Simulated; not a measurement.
Computed results, one entry a study.

**Relaxing MgF2(111) slab (96 atoms)**

The cell holds 96 atoms: 32 Mg and 64 F. Cell: a = 11.082 Å, b = 11.082 Å, c = 20.689 Å, α = 90.0°, β = 90.0°, γ = 72.3°. It derives from MgF2 (P4_2/mnm, COD entry). P4_2/mnm (COD entry) MgF2 (cell 4.625, 4.625, 3.052, 90, 90, 90), (111) slab of 4 repeat layers, 2 x 2 surface cells, 12 A of vacuum; atoms within 2.68 A of the bottom held; every coordinate displaced by a Gaussian of 0.09 A; then relaxed. Vacuum lies along c.

```yaml
method: Kohn-Sham DFT, PBE, PAW (set soft_2), plane waves
program: unnamed code
settings_of_one_run: cutoff 420 eV, 1×1×1 k-mesh, Gaussian occupations, smearing width 0.025 eV, threads 4, repeats 1×1×1
cost: 3 runs, 3.3 min in all on 4 threads of Arm Neoverse V2, shared host (the runs of this entry)
notes: One k-point samples the zone, so gaps and level spacings can miss the band edges. The program’s warnings: xc potential rough in thin density. The potential stands 6.26 eV above the highest filled level over the upper face and 6.23 eV under the lower one, a reading of the ionisation potential at this level on the run’s k-points, but a rough one: there is no dipole correction, and the values are taken inside the vacuum, not at the faces. Only the Γ point is sampled, in a cell whose shortest periodic width is 11 Å.
energy_change_in_the_relaxation: -133.3 meV/atom
r_m_s_displacement: 0.304 Å
largest_displacement: 0.711 Å
free_energy_per_atom: -1181.6040 eV/atom
r_m_s_force_component: 0.5226 eV/Å
spacing_of_highest_filled_and_lowest_empty_level: 2.353 eV
potential_in_mid_vacuum_over_the_fermi_level: 5.066 eV
wall_time_of_the_3_dft_runs: 3.3 min
```

Relaxation lowers the energy by 133 meV/atom and moves atoms by 0.30 Å r.m.s.; the r.m.s. force component goes from 1.4 to 0.52 eV/Å, held atoms included, and the gap from 1.85 to 2.35 eV. By the final cutoffs no bond was broken or made. First to last step the energy falls by 12.799 eV; the largest move, 0.71 Å, is that of F72, with 1 other atom within 2 % of it.

[Logs are printed without paths, hosts, clocks, repeated set-up lines and the standing remarks that a program may print on its own settings, such as how far it seeks lower states.]

[Hosts, paths, dates, database ids (printed as entryN), source tags and the programs' standing remarks are cut or masked in the printed files.]
